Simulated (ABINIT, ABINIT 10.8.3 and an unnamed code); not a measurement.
**Do two plane-wave codes agree on LiTaO3 (R3c)?**

Wanted: a cross-check of GW on LiTaO3 (R3c) between programs and kinds of potentials.

Main program and level: ABINIT 10.8.3 and the unnamed code; LDA and many-body steps on it, plane waves.

### Step 1. The structure

The structure is trigonal, space group R3c (No. 161). The conventional cell has a = 5.154 Å, b = 5.154 Å, c = 13.783 Å, α = 90.00°, β = 90.00°, γ = 120.00°. Nearest to Li lie 6 O at 2.04 to 2.31 Å. Nearest to Ta lie 6 O at 1.91 to 2.07 Å. Nearest to O lie 2 Ta at 1.91 to 2.07 Å and 2 Li at 2.04 to 2.31 Å. Farther neighbours and most contacts between anions are not listed.

The cell and positions come from the Crystallography Open Database and are kept as given unless a step says otherwise. Spin-orbit coupling is left out unless a step names it.

### Step 2. Empty states on the mesh, 4×4×4 mesh, 569 bands

This step: ABINIT 10.8.3; DFT, LDA, plane waves, norm-conserving pseudopotentials.

The sums over transitions need many empty states on a uniform mesh; this step solves for them.

Input file run.abi:

```
acell 3*1.0 Angstrom
rprim 
  2.576999999999 1.487831643701 4.594333333300
  -2.576999999999 1.487831643701 4.594333333300
  -0.000000000000 -2.975663287402 4.594333333300
ntypat 3
znucl 3 73 8
natom 10
typat 1 1 2 2 3 3 3 3 3 3
xred 
  0.280800000000 0.280800000000 0.280800000000
  0.780800000000 0.780800000000 0.780800000000
  0.000900000000 0.000900000000 0.000900000000
  0.500900000000 0.500900000000 0.500900000000
  0.119270000000 0.363700000000 0.726430000000
  0.726430000000 0.119270000000 0.363700000000
  0.363700000000 0.726430000000 0.119270000000
  0.226430000000 0.863700000000 0.619270000000
  0.863700000000 0.619270000000 0.226430000000
  0.619270000000 0.226430000000 0.863700000000
pp_dirpath "pseudos"
pseudos "Li.upf, Ta.upf, O.upf"
ecut 36
ngkpt 4 4 4
nshiftk 1
shiftk 0 0 0
kptopt 1
chksymbreak 0
iscf -2
irdden 1
istwfk *1
nband 569
nbdbuf 50
tolwfr 1e-09
nstep 60
prtvol 0
indata_prefix "in"
outdata_prefix "out"
tmpdata_prefix "tmp"
```

Started as:

```bash
> OMP_NUM_THREADS=1 mpirun -n 13 abinit run.abi > log
```

Numbers of over 12 decimals in the logs are rounded to 6 here.

The program printed:

```text
.Version 10.8.3 of ABINIT. v10.8.2 released Aug 2026.

 Symmetries : space group R3 c (#161); Bravais hR (rhombohedral)
[... echo of the input left out ...]
== DATASET  1 ==================================================================
-   mpi_nproc: 13, omp_nthreads: 1 (-1 if OMP is not activated)

--- !DatasetInfo
iteration_state: {dtset: 1, }
dimensions: {natom: 10, nkpt: 13, mband: 569, nsppol: 1, nspinor: 1, nspden: 1, mpw: 7373, }
cutoff_energies: {ecut:  36.0, pawecutdg:  -1.0, }
[...]
5.91076    5.91289    5.92971    5.95067    5.95069    5.97955    5.99717    5.99737
   6.02092    6.04445    6.04696    6.04773    6.05097    6.05690    6.06492    6.08460
   6.13068
 prteigrs : prtvol=0 or 1, do not print more k-points.

== END DATASET(S) ==============================================================
================================================================================

 -outvars: echo values of variables after computation  --------
            nband         569
             nkpt          13
          spgroup         161
 [... the other variables as echoed above ...]

 Calculation completed.
```

The job ended after 5.9 min (13 MPI ranks of Arm Neoverse V2, shared host; peak memory 2.2 GiB).

Numbers from this step:

```
gap                                                           : 3.817 eV
k of the valence top                                          : 0, 0, 0
k of the conduction bottom                                    : 0, 0, 0
least direct gap                                              : 3.817 eV
k points computed                                             : 13
lowest point of the top converged band, above the valence top : 149.0610 eV
```

On this mesh the gap is 3.817 eV.

The density comes from a self-consistent run that is not shown.

### Step 3. Screening, 4×4×4 mesh, 232 bands, screening to 141.5 eV

The RPA dielectric matrix is built and inverted for each q.

This step: RPA screening on LDA, plane waves, norm-conserving pseudopotentials.

Changes to run.abi since step 2:

```diff
@@ -28,10 +28,11 @@
 chksymbreak 0
-iscf -2
-irdden 1
 istwfk *1
-nband 569
-nbdbuf 50
-tolwfr 1e-09
-nstep 60
-prtvol 0
+occopt 1
+irdwfk 1
+optdriver 3
+nband 232
+ecuteps 5.2
+inclvkb 2
+awtr 1
+symchi 1
 indata_prefix "in"
```

Started as:

```bash
> OMP_NUM_THREADS=1 mpirun -n 16 abinit run.abi > log
```

The program printed:

```text
.Version 10.8.3 of ABINIT. v10.8.2 released Aug 2026.

 Symmetries : space group R3 c (#161); Bravais hR (rhombohedral)
[... echo of the input left out ...]
== DATASET  1 ==================================================================
-   mpi_nproc: 16, omp_nthreads: 1 (-1 if OMP is not activated)

--- !DatasetInfo
iteration_state: {dtset: 1, }
dimensions: {natom: 10, nkpt: 13, mband: 232, nsppol: 1, nspinor: 1, nspden: 1, mpw: 7373, }
cutoff_energies: {ecut:  36.0, pawecutdg:  -1.0, }
electrons: {nelect:   6.80000000E+01, charge:   0.00000000E+00, occopt:   1.00000000E+00, tsmear:   1.00000000E-02, }

 SCREENING: Calculation of the susceptibility and dielectric matrices

 Based on a program developped by R.W. Godby, V. Olevano, G. Onida, and L. Reining.
 Incorporated in ABINIT by V. Olevano, G.-M. Rignanese, and M. Torrent.
.Using double precision arithmetic ; gwpc =  8

[... cell and pseudopotentials left out ...]
--------------------------------------------------------------------------------

 ==== K-mesh for the wavefunctions ====
 Number of points in the irreducible wedge :    13
[... list of points left out ...]
 Together with  6 symmetry operations and time-reversal symmetry
 yields    64 points in the full Brillouin Zone.

 ==== Q-mesh for the screening function ====
 Number of points in the irreducible wedge :    13
[... list of points left out ...]
 Together with  6 symmetry operations and time-reversal symmetry
 yields    64 points in the full Brillouin Zone.

 setmesh: FFT mesh size selected  =    40x   40x   40
          total number of points  =        64000

 vcoul_init : cutoff-mode = AUXILIARY_FUNCTION
 q-points for optical limit:   1
     1)      0.000010    0.000020    0.000030

- screening: taking advantage of time-reversal symmetry
- Maximum band index for partially occupied states nbvw = 34
- Remaining bands to be divided among processors   nbcw = 198
- Number of bands treated by each node ~12

 Number of electrons calculated from density =   68.0000; Expected =   68.0000
 average of density, n =  0.095339
 r_s =    1.3579
 omega_plasma =   29.7845 [eV]

 calculating chi0 at frequencies [eV] :
  1    0.000000E+00    0.000000E+00
  2    0.000000E+00    2.978453E+01

--------------------------------------------------------------------------------
  q-point number  1        q = ( 0.000000, 0.000000, 0.000000) [r.l.u.]
--------------------------------------------------------------------------------
[... chi0 elements left out ...]
 For q-point:  0.000010 0.000020 0.000030
  dielectric constant =   4.9194
  dielectric constant without local fields =   5.3449

  Average fulfillment of the sum rule on Im[epsilon] for q-point    1 :     73.03  [%]
[... wings left out ...]
  q-point number  2        q = ( 0.250000, 0.000000, 0.000000) [r.l.u.]
--------------------------------------------------------------------------------
[... chi0 elements left out ...]
  Average fulfillment of the sum rule on Im[epsilon] for q-point    2 :     81.48  [%]

 [... 11 further q-points ...]
```

The job ended after 5 min (16 MPI ranks; peak memory 14 GiB; 80 min of CPU time).

This step gave:

- ε∞ with local fields, on this mesh, along the program's q direction: 4.919
- the same without local fields: 5.345
- plasma frequency: 29.78 eV
- plane waves in the screening matrix: 405

Local fields lower ε∞ by 8 %.

### Step 4. ABINIT, norm-conserving, Godby-Needs plasmon pole

The self-energy is evaluated for the states that the input lists, and the levels follow from it, in one-shot runs by the linearised quasiparticle equation.

This step: G0W0 on LDA, plane waves, norm-conserving pseudopotentials.

Changes to run.abi since step 3:

```diff
@@ -31,8 +31,15 @@
 irdwfk 1
-optdriver 3
+optdriver 4
 nband 232
+gwcalctyp 0
+ecutsigx 36
+symsigma 1
+nkptgw 1
+kptgw 
+  0.0000000000 0.0000000000 0.0000000000
+bdgw 
+  33 36
 ecuteps 5.2
-inclvkb 2
-awtr 1
-symchi 1
+irdscr 1
+ppmodel 1
 indata_prefix "in"
```

The program printed:

```text
.Version 10.8.3 of ABINIT. v10.8.2 released Aug 2026.

 Symmetries : space group R3 c (#161); Bravais hR (rhombohedral)
[... echo of the input left out ...]
== DATASET  1 ==================================================================
-   mpi_nproc: 16, omp_nthreads: 1 (-1 if OMP is not activated)

--- !DatasetInfo
iteration_state: {dtset: 1, }
dimensions: {natom: 10, nkpt: 13, mband: 232, nsppol: 1, nspinor: 1, nspden: 1, mpw: 7373, }
cutoff_energies: {ecut:  36.0, pawecutdg:  -1.0, }
electrons: {nelect:   6.80000000E+01, charge:   0.00000000E+00, occopt:   1.00000000E+00, tsmear:   1.00000000E-02, }

 SIGMA: Calculation of the GW corrections

 Based on a program developped by R.W. Godby, V. Olevano, G. Onida, and L. Reining.
 Incorporated in ABINIT by V. Olevano, G.-M. Rignanese, and M. Torrent.
.Using double precision arithmetic ; gwpc =  8

[... cell and pseudopotentials left out ...]
--------------------------------------------------------------------------------

 ==== K-mesh for the wavefunctions ====
 Number of points in the irreducible wedge :    13
[... list of points left out ...]
 Together with  6 symmetry operations and time-reversal symmetry
 yields    64 points in the full Brillouin Zone.

 ==== Q-mesh for screening function ====
 Number of points in the irreducible wedge :    13
[... list of points left out ...]
 Together with  6 symmetry operations and time-reversal symmetry
 yields    64 points in the full Brillouin Zone.

 vcoul_init : cutoff-mode = AUXILIARY_FUNCTION
 q-points for optical limit:   1
     1)      0.000010    0.000020    0.000030
 setmesh: FFT mesh size selected  =    60x   60x   60
          total number of points  =       216000

 Number of electrons calculated from density =   68.0000; Expected =   68.0000
 average of density, n =  0.095339
 r_s =    1.3579
 omega_plasma =   29.7845 [eV]

 === KS Band Gaps ===
  >>>> For spin  1
   Minimum direct gap =   3.8169 [eV], located at k-point      :   0.0000  0.0000  0.0000
   Fundamental gap    =   3.8169 [eV], Top of valence bands at :   0.0000  0.0000  0.0000
                                       Bottom of conduction at :   0.0000  0.0000  0.0000
 SIGMA fundamental parameters:
 PLASMON POLE MODEL  1
 number of plane-waves for SigmaX                 7325
 number of plane-waves for SigmaC and W            405
 number of plane-waves for wavefunctions          7325
 number of bands                                   232
 number of independent spin polarizations            1
 number of spinorial components                      1
 number of k-points in IBZ                          13
 number of q-points in IBZ                          13
 number of symmetry operations                       6
 number of k-points in BZ                           64
 number of q-points in BZ                           64
 number of frequencies for dSigma/dE                 9
 frequency step for dSigma/dE [eV]                0.25
 number of omega for Sigma on real axis              0
 max omega for Sigma on real axis  [eV]           0.00
 zcut for avoiding poles [eV]                     0.10

 EPSILON^-1 parameters (SCR file):
 dimension of the eps^-1 matrix on file            405
 dimension of the eps^-1 matrix used               405
 number of plane-waves for wavefunctions          7325
 number of bands                                   232
 number of q-points in IBZ                          13
 number of frequencies                               2
 number of real frequencies                          1
 number of imag frequencies                          1

 matrix elements of self-energy operator (all in [eV])

 Perturbative Calculation

--- !SelfEnergy_ee
iteration_state: {dtset: 1, }
kpoint     : [   0.000,    0.000,    0.000, ]
spin       : 1
KS_gap     :    3.817
QP_gap     :    5.720
Delta_QP_KS:    1.903
data: !SigmaeeData |
     Band     E0 <VxcDFT>   SigX SigC(E0)      Z dSigC/dE  Sig(E)    E-E0       E
       33   3.889 -19.694 -24.906   4.647   0.779  -0.284 -20.134  -0.440   3.449
       34   3.889 -19.694 -24.906   4.647   0.779  -0.284 -20.134  -0.440   3.449
       35   7.706 -15.964  -9.978  -4.218   0.828  -0.208 -14.500   1.463   9.169
       36   7.706 -15.964  -9.978  -4.218   0.828  -0.208 -14.500   1.463   9.169

== END DATASET(S) ==============================================================
================================================================================

 -outvars: echo values of variables after computation  --------
           etotal      0.0000000000E+00
            nband         232
             nkpt          13
          spgroup         161
 [... the other variables as echoed above ...]

 Calculation completed.
```

Wall time 9.2 s (16 MPI ranks); peak memory 6.5 GiB; 2.4 min of CPU time.

This step gave:

```
G0W0 gap on the points computed              : 5.720 eV
starting gap on the mesh                     : 3.817 eV
k of the valence top                         : 0, 0, 0
k of the conduction bottom                   : 0, 0, 0
Z at the valence top                         : 0.779
Z at the conduction bottom                   : 0.828
least direct G0W0 gap on the computed points : 5.720 eV
```

The gap on the mesh goes from 3.82 eV to 5.72 eV, a correction of +1.90 eV.

### Step 5. Screening, 4×4×4 mesh, 232 bands, screening to 141.5 eV

This step: RPA screening on LDA, plane waves, norm-conserving pseudopotentials.

Changes to run.abi since step 4:

```diff
@@ -31,15 +31,14 @@
 irdwfk 1
-optdriver 4
+optdriver 3
 nband 232
-gwcalctyp 0
-ecutsigx 36
-symsigma 1
-nkptgw 1
-kptgw 
-  0.0000000000 0.0000000000 0.0000000000
-bdgw 
-  33 36
 ecuteps 5.2
-irdscr 1
-ppmodel 1
+inclvkb 2
+awtr 1
+symchi 1
+gwcalctyp 2
+nfreqre 16
+freqremax 40 eV
+nfreqim 8
+spmeth 1
+nomegasf 120
 indata_prefix "in"
```

The program printed:

```text
.Version 10.8.3 of ABINIT. v10.8.2 released Aug 2026.

 Symmetries : space group R3 c (#161); Bravais hR (rhombohedral)
[... echo of the input left out ...]
== DATASET  1 ==================================================================
-   mpi_nproc: 16, omp_nthreads: 1 (-1 if OMP is not activated)

--- !DatasetInfo
iteration_state: {dtset: 1, }
dimensions: {natom: 10, nkpt: 13, mband: 232, nsppol: 1, nspinor: 1, nspden: 1, mpw: 7373, }
cutoff_energies: {ecut:  36.0, pawecutdg:  -1.0, }
electrons: {nelect:   6.80000000E+01, charge:   0.00000000E+00, occopt:   1.00000000E+00, tsmear:   1.00000000E-02, }

 SCREENING: Calculation of the susceptibility and dielectric matrices

 Based on a program developped by R.W. Godby, V. Olevano, G. Onida, and L. Reining.
 Incorporated in ABINIT by V. Olevano, G.-M. Rignanese, and M. Torrent.
.Using double precision arithmetic ; gwpc =  8

[... cell and pseudopotentials left out ...]
--------------------------------------------------------------------------------

 ==== K-mesh for the wavefunctions ====
 Number of points in the irreducible wedge :    13
[... list of points left out ...]
 Together with  6 symmetry operations and time-reversal symmetry
 yields    64 points in the full Brillouin Zone.

 ==== Q-mesh for the screening function ====
 Number of points in the irreducible wedge :    13
[... list of points left out ...]
 Together with  6 symmetry operations and time-reversal symmetry
 yields    64 points in the full Brillouin Zone.

 setmesh: FFT mesh size selected  =    40x   40x   40
          total number of points  =        64000

 vcoul_init : cutoff-mode = AUXILIARY_FUNCTION
 q-points for optical limit:   1
     1)      0.000010    0.000020    0.000030

- screening: taking advantage of time-reversal symmetry
- Maximum band index for partially occupied states nbvw = 34
- Remaining bands to be divided among processors   nbcw = 198
- Number of bands treated by each node ~12

 Number of electrons calculated from density =   68.0000; Expected =   68.0000
 average of density, n =  0.095339
 r_s =    1.3579
 omega_plasma =   29.7845 [eV]

 calculating chi0 at frequencies [eV] :
  1    0.000000E+00    0.000000E+00
  2    2.666667E+00    0.000000E+00
  3    5.333333E+00    0.000000E+00
[...]
23    0.000000E+00    7.585602E+01
 24    0.000000E+00    1.068061E+02

--------------------------------------------------------------------------------
  q-point number  1        q = ( 0.000000, 0.000000, 0.000000) [r.l.u.]
--------------------------------------------------------------------------------
[... chi0 elements left out ...]
  [... further frequencies ...]

 No. of calculated frequencies >  15, stop printing
 For q-point:  0.000010 0.000020 0.000030
  dielectric constant =   4.9693
  dielectric constant without local fields =   5.4027

  Average fulfillment of the sum rule on Im[epsilon] for q-point    1 :     73.04  [%]
[... wings left out ...]
  q-point number  2        q = ( 0.250000, 0.000000, 0.000000) [r.l.u.]
--------------------------------------------------------------------------------
[... chi0 elements left out ...]
  [... further frequencies ...]

 No. of calculated frequencies >  15, stop printing
  Average fulfillment of the sum rule on Im[epsilon] for q-point    2 :     81.48  [%]

 [... 11 further q-points ...]
```

It took 7.6 min on 16 MPI ranks; peak memory 17 GiB; 2 h of CPU time.

This step gave:

| Property | Result |
| --- | --- |
| ε∞ with local fields, on this mesh, along the program's q direction | 4.969 |
| the same without local fields | 5.403 |
| plasma frequency | 29.78 eV |
| plane waves in the screening matrix | 405 |

[end of part 1 of 2]

[Paths, hosts, dates, memory and timing lines, banners, echoed tables and standing remarks are left out of the program output.]

[Logs are printed without paths, hosts, clocks, repeated set-up lines and the standing remarks that a program may print on its own settings, such as how far it seeks lower states.]

[Runs of the session that timed out or met a known fault of the program may be left out.]

[Hosts, paths, dates, database ids (printed as entryN), source tags and the programs' standing remarks are cut or masked in the printed files.]

[G0W0 gaps are taken among the corrected bands and points alone; a level outside them can change the order at an edge.]

[Where the unnamed code stands beside ABINIT at settings called matched, ABINIT's density can come from a denser mesh and the files from another edition; pairs whose starting gaps differed by over 0.03 eV were left out, so agreement reads better than it is.]
